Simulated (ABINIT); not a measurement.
**SiC (scaled on purpose to 1.08 of the tabulated volume): electron–phonon self-energy of the band edges in ABINIT**

How far do phonons shift the band edges of SiC (scaled on purpose to 1.08 of the tabulated volume), and how fast does the sum over wavevectors converge?

Calculated with ABINIT 10.8.3; DFT PBE, scalar-relativistic, plane waves, PseudoDojo norm-conserving pseudopotentials.

## Step 1: Starting point

The structure is cubic, space group F-43m (No. 216). Conventional cell: a = 4.471 Å, b = 4.471 Å, c = 4.471 Å, α = 90.00°, β = 90.00°, γ = 90.00°. Nearest to Si lie 4 C at 1.94 Å. Nearest to C lie 4 Si at 1.94 Å. Farther neighbours are not listed.

## Step 2: Ground state

The ground state, with its potential written out for the Sternheimer part of the self-energy.

Contents of gs.abi:

```
# ground state
tolvrs 1.0d-16
prtden 1
prtwf 1

# basis, mesh and filling
ecut 41.0
ngkpt 8 8 8
nshiftk 1
shiftk 0.0 0.0 0.0
istwfk *1
occopt 1
nband 4
nstep 100
diemac 9.0
prtebands 0
prtgsr 0

# cell and atoms
acell 3*1.0 Angstrom
rprim 
    -2.235622553 0.0 2.235622553
    0.0 2.235622553 2.235622553
    -2.235622553 2.235622553 0.0
ntypat 2
znucl 14 6
natom 2
typat 1 2
xred 
    0.0 0.0 0.0
    0.25 0.25 0.25
pp_dirpath "./pseudo"
pseudos "Si.upf, C.upf"

prtpot 1
```

On the command line:

```bash
$ OMP_NUM_THREADS=1 mpirun -n 5 abinit gs.abi > gs.log
```

Numbers of over 12 decimals in the logs are rounded to 6 here.

Log:

```text
- input  file    -> gs.abi
- output file    -> gs.abo
- root for input  files -> gsi
- root for output files -> gso

 Symmetries : space group F-4 3 m (#216); Bravais cF (face-center cubic)
================================================================================
 Values of the parameters that define the memory need of the present run
     intxc =       0    ionmov =       0      iscf =       7    lmnmax =       6
     lnmax =       6     mgfft =      36  mpssoang =       3    mqgrid =    3001
[...]
0.04688    0.09375    0.04688    0.02344    0.01172
           xangst      0.0000000000E+00  0.0000000000E+00  0.0000000000E+00
[...]
xcart      0.0000000000E+00  0.0000000000E+00  0.0000000000E+00
                      -2.1123571730E+00  2.1123571730E+00  2.1123571730E+00
             xred      0.0000000000E+00  0.0000000000E+00  0.0000000000E+00
                       2.5000000000E-01  2.5000000000E-01  2.5000000000E-01
            znucl       14.00000    6.00000

================================================================================
[key lines of the parts left out:]
pressure_GPa:  -1.1641E+01
```

The job ended after 7.9 s (5 MPI ranks of Intel Xeon at 2.80GHz (Skylake/Cascade Lake), shared host; peak memory 0.08 GiB).

Numbers from this step:

| Item | Value |
| --- | --- |
| free energy | -279.4109 eV |
| volume per atom | 11.17 Å³ |
| pressure | -11.64 GPa |

The run ends at a pressure of -11.64 GPa.

## Step 3: Phonons and first-order potentials

Phonons and first-order potentials on the 4×4×4 mesh, with the field response for the long-range dipole terms.

Contents of dfpt.abi:

```
ndtset 9

# common to the responses
getwfk_filepath "gso_WFK"
nqpt 1
kptopt 3
rfphon 1
rfatpol 1 2
rfdir 1 1 1
tolvrs 1.0d-08
prtpot 1
prtwf 0
prepgkk 0

# d/dk
qpt1 0.0 0.0 0.0
kptopt1 2
rfphon1 0
rfelfd1 2
iscf1 -3
tolvrs1 0.0
tolwfr1 1.0d-18
prtwf1 1
prtpot1 0

# zone centre: displacements and field
qpt2 0.0 0.0 0.0
kptopt2 2
rfelfd2 3
getddk2 1

# the other wavevectors
qpt3 0.25 0.0 0.0
qpt4 0.5 0.0 0.0
qpt5 0.25 0.25 0.0
qpt6 0.5 0.25 0.0
qpt7 -0.25 0.25 0.0
qpt8 0.5 0.5 0.0
qpt9 -0.25 0.5 0.25
getwfq_filepath3 "gso_WFK"
getwfq_filepath4 "gso_WFK"
getwfq_filepath5 "gso_WFK"
getwfq_filepath6 "gso_WFK"
getwfq_filepath7 "gso_WFK"
getwfq_filepath8 "gso_WFK"
getwfq_filepath9 "gso_WFK"

# basis, mesh and filling
ecut 41.0
ngkpt 8 8 8
nshiftk 1
shiftk 0.0 0.0 0.0
istwfk *1
occopt 1
nband 4
nstep 100
diemac 9.0
prtebands 0
prtgsr 0

# cell and atoms
acell 3*1.0 Angstrom
rprim 
    -2.235622553 0.0 2.235622553
    0.0 2.235622553 2.235622553
    -2.235622553 2.235622553 0.0
ntypat 2
znucl 14 6
natom 2
typat 1 2
xred 
    0.0 0.0 0.0
    0.25 0.25 0.25
pp_dirpath "./pseudo"
pseudos "Si.upf, C.upf"
```

On the command line:

```bash
$ OMP_NUM_THREADS=1 mpirun -n 5 abinit dfpt.abi > dfpt.log
```

Log:

```text
- input  file    -> dfpt.abi
- output file    -> dfpt.abo
- root for input  files -> dfpti
- root for output files -> dfpto

 DATASET    1 : space group F-4 3 m (#216); Bravais cF (face-center cubic)
================================================================================
 Values of the parameters that define the memory need for DATASET  1 (RF).
     intxc =       0      iscf =      -3    lmnmax =       6     lnmax =       6
     mgfft =      36  mpssoang =       3    mqgrid =    3001     natom =       2
[...]
[...]
                       outvars : Printing only first  50 k-points.
           xangst      0.0000000000E+00  0.0000000000E+00  0.0000000000E+00
[...]
xcart      0.0000000000E+00  0.0000000000E+00  0.0000000000E+00
                      -2.1123571730E+00  2.1123571730E+00  2.1123571730E+00
             xred      0.0000000000E+00  0.0000000000E+00  0.0000000000E+00
                       2.5000000000E-01  2.5000000000E-01  2.5000000000E-01
            znucl       14.00000    6.00000

================================================================================
```

It took 26 min on 5 MPI ranks; peak memory 0.14 GiB; 2.2 h of CPU time.

ε∞:

```
7.30 0.00 0.00
0.00 7.30 0.00
0.00 0.00 7.30
```

The ε∞ is isotropic, 7.30.

## Step 4: Bands for the sum, k-mesh 4×4×4

The sum over wavevectors needs wavefunctions at k + q, with a few empty bands.

Contents of nscf4_14.abi:

```
# bands on the mesh of the sum
iscf -2
getden_filepath "gso_DEN"
tolwfr 1.0d-16
nbdbuf 4
prtwf 1

# basis, mesh and filling
ecut 41.0
ngkpt 4 4 4
nshiftk 1
shiftk 0.0 0.0 0.0
istwfk *1
occopt 1
nband 18
nstep 100
diemac 9.0
prtebands 0
prtgsr 0

# cell and atoms
acell 3*1.0 Angstrom
rprim 
    -2.235622553 0.0 2.235622553
    0.0 2.235622553 2.235622553
    -2.235622553 2.235622553 0.0
ntypat 2
znucl 14 6
natom 2
typat 1 2
xred 
    0.0 0.0 0.0
    0.25 0.25 0.25
pp_dirpath "./pseudo"
pseudos "Si.upf, C.upf"
```

On the command line:

```bash
$ OMP_NUM_THREADS=1 mpirun -n 5 abinit nscf4_14.abi > nscf4_14.log
```

Log:

```text
- input  file    -> nscf4_14.abi
- output file    -> nscf4_14.abo
- root for input  files -> nscf4_14i
- root for output files -> nscf4_14o

 Symmetries : space group F-4 3 m (#216); Bravais cF (face-center cubic)
================================================================================
 Values of the parameters that define the memory need of the present run
     intxc =       0    ionmov =       0      iscf =      -2    lmnmax =       6
     lnmax =       6     mgfft =      36  mpssoang =       3    mqgrid =    3001
[...]
typat      1  2
              wtk        0.01563    0.12500    0.06250    0.09375    0.37500    0.18750
                         0.04688    0.09375
           xangst      0.0000000000E+00  0.0000000000E+00  0.0000000000E+00
[...]
xcart      0.0000000000E+00  0.0000000000E+00  0.0000000000E+00
                      -2.1123571730E+00  2.1123571730E+00  2.1123571730E+00
             xred      0.0000000000E+00  0.0000000000E+00  0.0000000000E+00
                       2.5000000000E-01  2.5000000000E-01  2.5000000000E-01
            znucl       14.00000    6.00000

================================================================================
```

Elapsed: 4.6 s, on 5 MPI ranks; peak memory 0.07 GiB.

This step gave:

```yaml
gap_on_the_mesh_of_this_run: 1.427 eV
```

## Step 5: Self-energy, k-mesh 4×4×4, fine mesh 4×4×4

The Fan–Migdal and Debye–Waller terms at the band edges. High empty bands enter by the Sternheimer equation, and the divergence of polar coupling at the zone centre is integrated analytically.

Contents of eph_q4.abi:

```
# electron-phonon self-energy
optdriver 7
eph_task 4
getddb_filepath "merged_DDB"
getdvdb_filepath "merged_DVDB"
getwfk_filepath "nscf4_14o_WFK"
getpot_filepath "gso_POT"
ddb_ngqpt 4 4 4
eph_ngqpt_fine 4 4 4
eph_stern 1
eph_intmeth 1
zcut 0.01 eV
tmesh 0.0 100.0 9
gw_qprange 0
symsigma 1
eph_frohl_ntheta 12
nfreqsp 241
freqspmax 2.4 eV
prtphdos 0
mixprec 1
boxcutmin 1.1
tolwfr 1.0d-14

# basis, mesh and filling
ecut 41.0
ngkpt 4 4 4
nshiftk 1
shiftk 0.0 0.0 0.0
istwfk *1
occopt 1
nband 14
nstep 100
diemac 9.0
prtebands 0
prtgsr 0

# cell and atoms
acell 3*1.0 Angstrom
rprim 
    -2.235622553 0.0 2.235622553
    0.0 2.235622553 2.235622553
    -2.235622553 2.235622553 0.0
ntypat 2
znucl 14 6
natom 2
typat 1 2
xred 
    0.0 0.0 0.0
    0.25 0.25 0.25
pp_dirpath "./pseudo"
pseudos "Si.upf, C.upf"
```

Contents of mrgddb.in:

```
merged_DDB
merged
8
dfpto_DS2_DDB
dfpto_DS3_DDB
dfpto_DS4_DDB
dfpto_DS5_DDB
dfpto_DS6_DDB
dfpto_DS7_DDB
dfpto_DS8_DDB
dfpto_DS9_DDB
```

Contents of mrgdv.in:

```
merged_DVDB
merged
28
dfpto_DS2_POT1
dfpto_DS2_POT4
dfpto_DS3_POT1
dfpto_DS3_POT2
dfpto_DS3_POT4
dfpto_DS3_POT5
dfpto_DS4_POT1
dfpto_DS4_POT2
dfpto_DS4_POT4
dfpto_DS4_POT5
dfpto_DS5_POT1
dfpto_DS5_POT4
dfpto_DS6_POT1
dfpto_DS6_POT2
dfpto_DS6_POT3
dfpto_DS6_POT4
dfpto_DS6_POT5
dfpto_DS6_POT6
dfpto_DS7_POT1
dfpto_DS7_POT3
dfpto_DS7_POT4
dfpto_DS7_POT6
dfpto_DS8_POT1
dfpto_DS8_POT4
dfpto_DS9_POT1
dfpto_DS9_POT2
dfpto_DS9_POT4
dfpto_DS9_POT5
```

On the command line:

```bash
$ OMP_NUM_THREADS=1 mpirun -n 5 abinit eph_q4.abi > eph_q4.log
```

Log:

```text
- input  file    -> eph_q4.abi
- output file    -> eph_q4.abo
- root for input  files -> eph_q4i
- root for output files -> eph_q4o

 Symmetries : space group F-4 3 m (#216); Bravais cF (face-center cubic)
================================================================================
 Values of the parameters that define the memory need of the present run
     intxc =       0    ionmov =       0      iscf =       7    lmnmax =       6
     lnmax =       6     mgfft =      20  mpssoang =       3    mqgrid =    3001
[...]
tolwfr      1.00000000E-14
            tmesh      0.00000000E+00  1.00000000E+02  9.00000000E+00
            typat      1  2
           xangst      0.0000000000E+00  0.0000000000E+00  0.0000000000E+00
[...]
xcart      0.0000000000E+00  0.0000000000E+00  0.0000000000E+00
                      -2.1123571730E+00  2.1123571730E+00  2.1123571730E+00
             xred      0.0000000000E+00  0.0000000000E+00  0.0000000000E+00
                       2.5000000000E-01  2.5000000000E-01  2.5000000000E-01
             zcut      3.67493222E-04 Hartree
            znucl       14.00000    6.00000

================================================================================
```

It took 4.2 s on 5 MPI ranks; peak memory 0.08 GiB; 20 s of CPU time.

Bands 1 to 4 are filled; E_QP and Z are left blank where the level sits near a pole and the linearised equation fails. Self energy, by row:

| T (K) | k1 | k2 | k3 | band | E_KS (eV) | E_QP (eV) | E_QP - E_KS (eV) | Re Sigma(E_KS) (eV) | Im Sigma(E_KS) (eV) | Z | Fan-Migdal (eV) | Debye-Waller (eV) |
| --- | --- | --- | --- | --- | --- | --- | --- | --- | --- | --- | --- | --- |
| 0 | 0 | 0 | 0 | 2 | 6.09 | 6.194 | 0.104 | 0.136 | -0.001 | 0.767 | -1.34 | 1.476 |
| 0 | 0 | 0 | 0 | 3 | 6.09 | 6.194 | 0.104 | 0.136 | -0.001 | 0.767 | -1.34 | 1.476 |
| 0 | 0 | 0 | 0 | 4 | 6.09 | 6.194 | 0.104 | 0.136 | -0.001 | 0.767 | -1.34 | 1.476 |
| 0 | 0 | 0 | 0 | 5 | 11.42 | - | - | -0.005 | -0.165 | - | -0.285 | 0.28 |
| 300 | 0 | 0 | 0 | 2 | 6.09 | 6.201 | 0.111 | 0.148 | -0.001 | 0.751 | -1.719 | 1.867 |
| 300 | 0 | 0 | 0 | 3 | 6.09 | 6.201 | 0.111 | 0.148 | -0.001 | 0.751 | -1.719 | 1.867 |
| 300 | 0 | 0 | 0 | 4 | 6.09 | 6.201 | 0.111 | 0.148 | -0.001 | 0.751 | -1.719 | 1.867 |
| 300 | 0 | 0 | 0 | 5 | 11.42 | - | - | 0.031 | -0.199 | - | -0.327 | 0.357 |
| 600 | 0 | 0 | 0 | 2 | 6.09 | 6.217 | 0.127 | 0.185 | -0.001 | 0.685 | -2.677 | 2.862 |
| 600 | 0 | 0 | 0 | 3 | 6.09 | 6.217 | 0.127 | 0.185 | -0.001 | 0.685 | -2.677 | 2.862 |
| 600 | 0 | 0 | 0 | 4 | 6.09 | 6.217 | 0.127 | 0.185 | -0.001 | 0.685 | -2.677 | 2.862 |
| 600 | 0 | 0 | 0 | 5 | 11.42 | - | - | 0.121 | -0.283 | - | -0.431 | 0.552 |
| 0 | 0.5 | 0.5 | 0 | 3 | 3.051 | 3.123 | 0.072 | 0.087 | -0.002 | 0.829 | -0.815 | 0.902 |
| 0 | 0.5 | 0.5 | 0 | 4 | 3.051 | 3.123 | 0.072 | 0.087 | -0.002 | 0.829 | -0.815 | 0.902 |
| 0 | 0.5 | 0.5 | 0 | 5 | 7.517 | 7.427 | -0.09 | -0.141 | -0.006 | 0.635 | -0.213 | 0.072 |
| 300 | 0.5 | 0.5 | 0 | 3 | 3.051 | 3.128 | 0.077 | 0.095 | -0.002 | 0.809 | -1.049 | 1.144 |
| 300 | 0.5 | 0.5 | 0 | 4 | 3.051 | 3.128 | 0.077 | 0.095 | -0.002 | 0.809 | -1.049 | 1.144 |
| 300 | 0.5 | 0.5 | 0 | 5 | 7.517 | 7.427 | -0.09 | -0.148 | -0.007 | 0.606 | -0.248 | 0.1 |
| 600 | 0.5 | 0.5 | 0 | 3 | 3.051 | 3.134 | 0.083 | 0.112 | -0.003 | 0.742 | -1.647 | 1.758 |
| 600 | 0.5 | 0.5 | 0 | 4 | 3.051 | 3.134 | 0.083 | 0.112 | -0.003 | 0.742 | -1.647 | 1.758 |
| 600 | 0.5 | 0.5 | 0 | 5 | 7.517 | 7.431 | -0.086 | -0.167 | -0.01 | 0.513 | -0.331 | 0.164 |

Non-adiabatic Allen-Heine-Cardona theory, fixed cell. Shift of the fundamental gap, on the mass shell against temperature:

| temperature (K) | shift of the fundamental gap, on the mass shell (meV) |
| --- | --- |
| 0 | -277 |
| 100 | -277 |
| 200 | -283 |
| 300 | -296 |
| 400 | -311 |
| 500 | -331 |
| 600 | -352 |
| 700 | -374 |
| 800 | -397 |

## Step 6: Self-energy, k-mesh 8×8×8, fine mesh 8×8×8

A denser mesh for the sum, with the potentials interpolated from the coarse one.

eph_q8.abi, as its differences from eph_q4.abi of step 5:

```diff
@@ -5,6 +5,6 @@
 getdvdb_filepath "merged_DVDB"
-getwfk_filepath "nscf4_14o_WFK"
+getwfk_filepath "nscf8_14o_WFK"
 getpot_filepath "gso_POT"
 ddb_ngqpt 4 4 4
-eph_ngqpt_fine 4 4 4
+eph_ngqpt_fine 8 8 8
 eph_stern 1
@@ -25,3 +25,3 @@
 ecut 41.0
-ngkpt 4 4 4
+ngkpt 8 8 8
 nshiftk 1
```

On the command line:

```bash
$ OMP_NUM_THREADS=1 mpirun -n 5 abinit eph_q8.abi > eph_q8.log
```

Log:

```text
- input  file    -> eph_q8.abi
- output file    -> eph_q8.abo
- root for input  files -> eph_q8i
- root for output files -> eph_q8o

 Symmetries : space group F-4 3 m (#216); Bravais cF (face-center cubic)
================================================================================
 Values of the parameters that define the memory need of the present run
     intxc =       0    ionmov =       0      iscf =       7    lmnmax =       6
     lnmax =       6     mgfft =      20  mpssoang =       3    mqgrid =    3001
[...]
tolwfr      1.00000000E-14
            tmesh      0.00000000E+00  1.00000000E+02  9.00000000E+00
            typat      1  2
           xangst      0.0000000000E+00  0.0000000000E+00  0.0000000000E+00
[...]
xcart      0.0000000000E+00  0.0000000000E+00  0.0000000000E+00
                      -2.1123571730E+00  2.1123571730E+00  2.1123571730E+00
             xred      0.0000000000E+00  0.0000000000E+00  0.0000000000E+00
                       2.5000000000E-01  2.5000000000E-01  2.5000000000E-01
             zcut      3.67493222E-04 Hartree
            znucl       14.00000    6.00000

================================================================================
```

It took 8.3 s on 5 MPI ranks; peak memory 0.11 GiB; 40 s of CPU time.

Bands 1 to 4 are filled; E_QP and Z are left blank where the level sits near a pole and the linearised equation fails. Self energy, by row:

| T (K) | k1 | k2 | k3 | band | E_KS (eV) | E_QP (eV) | E_QP - E_KS (eV) | Re Sigma(E_KS) (eV) | Im Sigma(E_KS) (eV) | Z | Fan-Migdal (eV) | Debye-Waller (eV) |
| --- | --- | --- | --- | --- | --- | --- | --- | --- | --- | --- | --- | --- |
| 0 | 0 | 0 | 0 | 2 | 6.09 | 6.188 | 0.098 | 0.113 | -0.001 | 0.86 | -1.393 | 1.506 |
| 0 | 0 | 0 | 0 | 3 | 6.09 | 6.188 | 0.098 | 0.113 | -0.001 | 0.86 | -1.393 | 1.506 |
| 0 | 0 | 0 | 0 | 4 | 6.09 | 6.188 | 0.098 | 0.113 | -0.001 | 0.86 | -1.393 | 1.506 |
| 0 | 0 | 0 | 0 | 5 | 11.42 | - | - | -0.098 | -0.055 | - | -0.384 | 0.286 |
| 300 | 0 | 0 | 0 | 2 | 6.09 | 6.197 | 0.106 | 0.129 | -0.002 | 0.828 | -1.853 | 1.981 |
| 300 | 0 | 0 | 0 | 3 | 6.09 | 6.197 | 0.106 | 0.129 | -0.002 | 0.828 | -1.853 | 1.981 |
| 300 | 0 | 0 | 0 | 4 | 6.09 | 6.197 | 0.106 | 0.129 | -0.002 | 0.828 | -1.853 | 1.981 |
| 300 | 0 | 0 | 0 | 5 | 11.42 | - | - | -0.097 | -0.103 | - | -0.477 | 0.38 |
| 600 | 0 | 0 | 0 | 2 | 6.09 | 6.217 | 0.127 | 0.178 | -0.004 | 0.715 | -2.909 | 3.087 |
| 600 | 0 | 0 | 0 | 3 | 6.09 | 6.217 | 0.127 | 0.178 | -0.004 | 0.715 | -2.909 | 3.087 |
| 600 | 0 | 0 | 0 | 4 | 6.09 | 6.217 | 0.127 | 0.178 | -0.004 | 0.715 | -2.909 | 3.087 |
| 600 | 0 | 0 | 0 | 5 | 11.42 | 11.36 | -0.058 | -0.087 | -0.204 | 0.663 | -0.683 | 0.596 |
| 0 | 0.5 | 0.5 | 0 | 3 | 3.051 | 3.057 | 0.006 | 0.006 | -0.054 | 0.965 | -0.914 | 0.92 |
| 0 | 0.5 | 0.5 | 0 | 4 | 3.051 | 3.057 | 0.006 | 0.006 | -0.054 | 0.965 | -0.914 | 0.92 |
| 0 | 0.5 | 0.5 | 0 | 5 | 7.517 | 7.445 | -0.072 | -0.08 | -0.001 | 0.906 | -0.154 | 0.074 |
| 300 | 0.5 | 0.5 | 0 | 3 | 3.051 | 3.056 | 0.005 | 0.006 | -0.057 | 0.865 | -1.209 | 1.215 |
| 300 | 0.5 | 0.5 | 0 | 4 | 3.051 | 3.056 | 0.005 | 0.006 | -0.057 | 0.865 | -1.209 | 1.215 |
| 300 | 0.5 | 0.5 | 0 | 5 | 7.517 | 7.438 | -0.079 | -0.088 | -0.001 | 0.893 | -0.195 | 0.107 |
| 600 | 0.5 | 0.5 | 0 | 3 | 3.051 | 3.054 | 0.004 | 0.005 | -0.07 | 0.698 | -1.892 | 1.897 |
| 600 | 0.5 | 0.5 | 0 | 4 | 3.051 | 3.054 | 0.004 | 0.005 | -0.07 | 0.698 | -1.892 | 1.897 |
| 600 | 0.5 | 0.5 | 0 | 5 | 7.517 | 7.421 | -0.096 | -0.113 | -0.002 | 0.848 | -0.291 | 0.178 |

Non-adiabatic Allen-Heine-Cardona theory, fixed cell. Shift of the fundamental gap, on the mass shell against temperature:

| temperature (K) | shift of the fundamental gap, on the mass shell (meV) |
| --- | --- |
| 0 | -193 |
| 100 | -194 |
| 200 | -202 |
| 300 | -217 |
| 400 | -237 |
| 500 | -263 |
| 600 | -291 |
| 700 | -320 |
| 800 | -350 |

On the mass shell the zero-point shift moves by +84 meV from the mesh before.

[end of part 1 of 2]

[Launcher and loader lines and one remark on files are left out of these logs.]

[Logs are printed without paths, hosts, clocks, repeated set-up lines and the standing remarks that a program may print on its own settings, such as how far it seeks lower states.]

[Hosts, paths, dates, database ids (printed as entryN), source tags and the programs' standing remarks are cut or masked in the printed files.]
